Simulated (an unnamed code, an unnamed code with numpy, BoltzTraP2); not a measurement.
# AgRhO2: deformation potentials from strained cells, part 2 of 2

Wanted: volume and shear deformation potentials of AgRhO2, with elastic constants from the same runs. The cell was relaxed beforehand at this level; its volume lies 9.2 % under that of the starting entry.

unnamed code; DFT LDA, scalar-relativistic, plane waves, PAW.

So far. Step 5 (Strained cell: uniform, -0.5 %): The pressure is 2.98 GPa.

### Step 8. Strained cell: along z, +0.5 %

A stretch along z gives the potentials and stresses for that axis.

File input.yaml:

```yaml
crystal:
  lattice:
    - [1.5121814124, 0.8730583455, 6.1445229587]
    - [-1.5121814124, 0.8730583455, 6.1445229587]
    - [0.0, -1.746116691, 6.1445229587]
  atoms:
    - { symbol: Ag, position: [1.0, 0.0, 0.0] }
    - { symbol: Rh, position: [0.5, 0.5, 0.5] }
    - { symbol: O, position: [0.8874978778, 0.8874978778, 0.8874978778] }
    - { symbol: O, position: [0.1125021222, 0.1125021222, 0.1125021222] }
kpoints:
  mp_grid: { grid: [12, 12, 12] }
hamiltonian:
  xc: lda
scf:
  occupations: { method: gaussian, width: 0.01 }
  n_extra_bands: 7
output:
  forces: true
  stress: true
  eigenvalues: true
  eigenstates:
    kpoints:
      - [-0.090440809, -0.411395691, -0.411395691]
      - [-0.411395691, -0.090440809, -0.411395691]
      - [-0.411395691, -0.411395691, -0.090440809]
      - [-0.004551396, -0.364644306, 0.35773574]
      - [-0.004551396, 0.35773574, -0.364644306]
      - [-0.364644306, -0.004551396, 0.35773574]
      - [0.35773574, -0.004551396, -0.364644306]
      - [-0.364644306, 0.35773574, -0.004551396]
      - [0.35773574, -0.364644306, -0.004551396]
  write_potential: true
  volumetric_format: npy
relax:
  adjacent_minimum: "off"
  f_tol: 0.002
  max_steps: 30
```

Launch:

```bash
$ dft run input.yaml --threads 2 --pin off --max-ram 5120MiB --backend cpu --events-out ev --progress --plain --runs-dir out
```

Numbers of over 12 decimals in the logs are rounded to 6 here.

The log of the run:

```text
[...]
Crystal: 4 atoms, lattice volume = 48.673 Å³
Basis set: ecut = 420 eV, 939 PW (Γ), FFT grids on a1−a2, a2, −a2+a3
Bands: 31, of which v1, the nominal top of the filled ones, is band 24 counted from 1 (23 counted from 0)
Symmetry: 12 space group operations
[...]
k-points: 189 of 1728
[...]
--- Relaxed structure (2 steps of the walk, 2 accepted, 0 SCFs on fresh bases) ---
  F+E_penalty+E_count = -14844.57889868 eV   max|allowed force component| = 4.855e-4 eV/Å
  atoms:
    - { symbol: Ag, position: [1.0, 1.1102230246251565e-16, -5.551115123125783e-17] }
    - { symbol: Rh, position: [0.500000, 0.500000, 0.500000] }
    - { symbol: O, position: [0.8874978778, 0.8874978778, 0.8874978778] }
    - { symbol: O, position: [0.112502, 0.112502, 0.112502] }
[key lines of the parts left out:]
SCF converged after 4 iterations
Free energy (F): -14844.578899 eV
Fermi energy:    14.241095 eV
P = ⅓ Tr σ = -1.0976 GPa (-10.976 kbar)
```

Elapsed: 11 s, on 2 threads of Intel Xeon Platinum 8375C at 2.90GHz (Ice Lake), shared host; peak memory 0.57 GiB.

From the run's Fermi level; bands 1 to 24 are filled. Levels at the listed points:

```csv
k1,k2,k3,band 22 (eV),band 23 (eV),band 24 (eV),band 25 (eV),band 26 (eV),band 27 (eV)
-0.0904,-0.4114,-0.4114,-1.548,-0.8978,-0.4877,0.2267,2.57,3.231
-0.4114,-0.0904,-0.4114,-1.548,-0.8978,-0.4877,0.2267,2.57,3.231
-0.4114,-0.4114,-0.0904,-1.548,-0.8978,-0.4877,0.2267,2.57,3.231
-0.0046,-0.3646,0.3577,-1.623,-0.6751,-0.2048,2.017,2.028,4.349
-0.0046,0.3577,-0.3646,-1.623,-0.6751,-0.2048,2.017,2.028,4.349
-0.3646,-0.0046,0.3577,-1.623,-0.6751,-0.2048,2.017,2.028,4.349
0.3577,-0.0046,-0.3646,-1.623,-0.6751,-0.2048,2.017,2.028,4.349
-0.3646,0.3577,-0.0046,-1.623,-0.6751,-0.2048,2.017,2.028,4.349
0.3577,-0.3646,-0.0046,-1.623,-0.6751,-0.2048,2.017,2.028,4.349
```

### Step 9. Strained cell: along z, -0.5 %

The opposite sign, so that central differences cancel the even orders.

Changes to input.yaml since step 8:

```diff
@@ -2,5 +2,5 @@
   lattice:
-    - [1.5121814124, 0.8730583455, 6.1445229587]
-    - [-1.5121814124, 0.8730583455, 6.1445229587]
-    - [0.0, -1.746116691, 6.1445229587]
+    - [1.5121814124, 0.8730583455, 6.0833834268]
+    - [-1.5121814124, 0.8730583455, 6.0833834268]
+    - [0.0, -1.746116691, 6.0833834268]
   atoms:
```

The log of the run:

```text
[...]
Crystal: 4 atoms, lattice volume = 48.189 Å³
Basis set: ecut = 420 eV, 939 PW (Γ), FFT grids on a1−a2, a2, −a2+a3
Bands: 31, of which v1, the nominal top of the filled ones, is band 24 counted from 1 (23 counted from 0)
Symmetry: 12 space group operations
[...]
k-points: 189 of 1728
[...]
--- Relaxed structure (3 steps of the walk, 3 accepted, 0 SCFs on fresh bases) ---
  F+E_penalty+E_count = -14844.57889615 eV   max|allowed force component| = 2.228e-5 eV/Å
  atoms:
    - { symbol: Ag, position: [1.0, 0.0, -5.551115123125783e-17] }
    - { symbol: Rh, position: [0.5, 0.5, 0.5] }
    - { symbol: O, position: [0.887485, 0.887485, 0.887485] }
    - { symbol: O, position: [0.112515, 0.112515, 0.112515] }
[key lines of the parts left out:]
SCF converged after 4 iterations
Free energy (F): -14844.578896 eV
Fermi energy:    14.488663 eV
P = ⅓ Tr σ = 1.1464 GPa (11.464 kbar)
```

Elapsed: 15 s, on 2 threads; peak memory 0.56 GiB.

From the run's Fermi level; bands 1 to 24 are filled. Levels at the listed points:

| k1 | k2 | k3 | band 22 (eV) | band 23 (eV) | band 24 (eV) | band 25 (eV) | band 26 (eV) | band 27 (eV) |
| --- | --- | --- | --- | --- | --- | --- | --- | --- |
| -0.0904 | -0.4114 | -0.4114 | -1.555 | -0.9572 | -0.5431 | 0.2472 | 2.572 | 3.272 |
| -0.4114 | -0.0904 | -0.4114 | -1.555 | -0.9572 | -0.5431 | 0.2472 | 2.572 | 3.272 |
| -0.4114 | -0.4114 | -0.0904 | -1.555 | -0.9572 | -0.5431 | 0.2472 | 2.572 | 3.272 |
| -0.0046 | -0.3646 | 0.3577 | -1.685 | -0.7279 | -0.2215 | 1.993 | 2.012 | 4.322 |
| -0.0046 | 0.3577 | -0.3646 | -1.685 | -0.7279 | -0.2215 | 1.993 | 2.012 | 4.322 |
| -0.3646 | -0.0046 | 0.3577 | -1.685 | -0.7279 | -0.2215 | 1.993 | 2.012 | 4.322 |
| 0.3577 | -0.0046 | -0.3646 | -1.685 | -0.7279 | -0.2215 | 1.993 | 2.012 | 4.322 |
| -0.3646 | 0.3577 | -0.0046 | -1.685 | -0.7279 | -0.2215 | 1.993 | 2.012 | 4.322 |
| 0.3577 | -0.3646 | -0.0046 | -1.685 | -0.7279 | -0.2215 | 1.993 | 2.012 | 4.322 |

### Step 10. Deformation potentials

Levels of different cells share no zero. Differences between bands need none; single edges are taken against a deep semicore band.

This step: DFT LDA, scalar-relativistic, plane waves, PAW (unnamed code with numpy post-processing).

Numbers from this step:

```
modulus for uniform scaling (Voigt)     : 191 GPa
conduction volume potential             : -5.168 eV, from the deepest semicore band
valence volume potential                : -3.597 eV, from the deepest semicore band
longitudinal constants                  : 250.8, 250.8, 368 GPa, along x, y and z of the run's Cartesian frame, ions relaxed
effective acoustic potentials           : 6.3, 3.83 eV, electrons and holes, as the scattering model takes them: the volume part, with a shear part where a uniaxial potential or b and d were obtained; below cubic symmetry the r.m.s. over the strain directions that were run, each counted once
bulk modulus                            : 180.9 GPa
volume deformation potential of the gap : -1.571 eV, dE_gap/dlnV
pressure coefficient of the gap         : 5.1 meV/GPa
```

Central differences at +-0.005; hydro per unit volume strain; mean over a degenerate set; potential at the nuclei: smooth potential under a Gaussian of 0.2 Å, mean over atoms; neither reference gives absolute potentials. Deformation, by row:

| strain | band | point | kx (Å⁻¹) | ky (Å⁻¹) | kz (Å⁻¹) | dE/d(strain), from the electrostatic potential at the nuclei (eV) | the same from the deepest semicore band (eV) | lowest branch less the mean (eV) | highest branch less the mean (eV) |
| --- | --- | --- | --- | --- | --- | --- | --- | --- | --- |
| hydro | conduction | (0.09,0.41,0.41) | 0.667 | 0.385 | -0.313 | - | -5.168 | - | - |
| hydro | valence | (0,0.36,0.64) | 0.748 | 1.098 | -0.346 | - | -3.597 | - | - |
| xx | conduction | (0.09,0.41,0.41) | 0.667 | 0.385 | -0.313 | - | -4.099 | - | - |
| xx | conduction | (0.09,0.41,0.41) | 0 | -0.77 | -0.313 | - | -2.933 | - | - |
| xx | valence | (0,0.36,0.64) | 0.748 | 1.098 | -0.346 | - | -3.351 | - | - |
| xx | valence | (0,0.36,0.64) | 1.325 | 0.099 | -0.346 | - | -3.304 | - | - |
| xx | valence | (0,0.36,0.64) | 0.577 | -1.197 | -0.346 | - | -3.001 | - | - |
| zz | conduction | (0.09,0.41,0.41) | 0.667 | 0.385 | -0.313 | - | -8.085 | - | - |
| zz | valence | (0,0.36,0.64) | 0.748 | 1.098 | -0.346 | - | -4.36 | - | - |

One per cent more volume, by uniform scaling, moves the gap of 0.45 eV by -16 meV.

### Step 11. Results

```
modulus for uniform scaling (Voigt)     : 191 GPa
conduction volume potential             : -5.168 eV, from the deepest semicore band
valence volume potential                : -3.597 eV, from the deepest semicore band
longitudinal constants                  : 250.8, 250.8, 368 GPa, along x, y and z of the run's Cartesian frame, ions relaxed
effective acoustic potentials           : 6.3, 3.83 eV, electrons and holes, as the scattering model takes them: the volume part, with a shear part where a uniaxial potential or b and d were obtained; below cubic symmetry the r.m.s. over the strain directions that were run, each counted once
bulk modulus                            : 180.9 GPa
volume deformation potential of the gap : -1.571 eV, dE_gap/dlnV
pressure coefficient of the gap         : 5.1 meV/GPa
```

In words: The gap changes by -1.57 eV per unit of uniform volume strain, and by 5 meV per GPa of hydrostatic pressure. Uniform shrinking of the cell opens the gap. Pressure strains the axes unevenly, so the pressure coefficient follows from the strain along each axis and is not the volume potential over the bulk modulus. Differences between bands need no reference. Shifts of a single edge depend on the reference, and the one used here is not absolute. Spin–orbit coupling is left out, which can shift and split bands of the heavier elements. Heavy hole masses rest on level differences of a few meV, which the changing plane-wave count disturbs at this cutoff; they can be off by a quarter. Below cubic symmetry pressure strains the axes unequally, so the pressure coefficient is built from the potentials along the axes and differs from −a/B.

[Launcher and loader lines and one remark on files are left out of these logs.]

[Logs are printed without paths, hosts, clocks, repeated set-up lines and the standing remarks that a program may print on its own settings, such as how far it seeks lower states.]

[Hosts, paths, dates, database ids (printed as entryN), source tags and the programs' standing remarks are cut or masked in the printed files.]
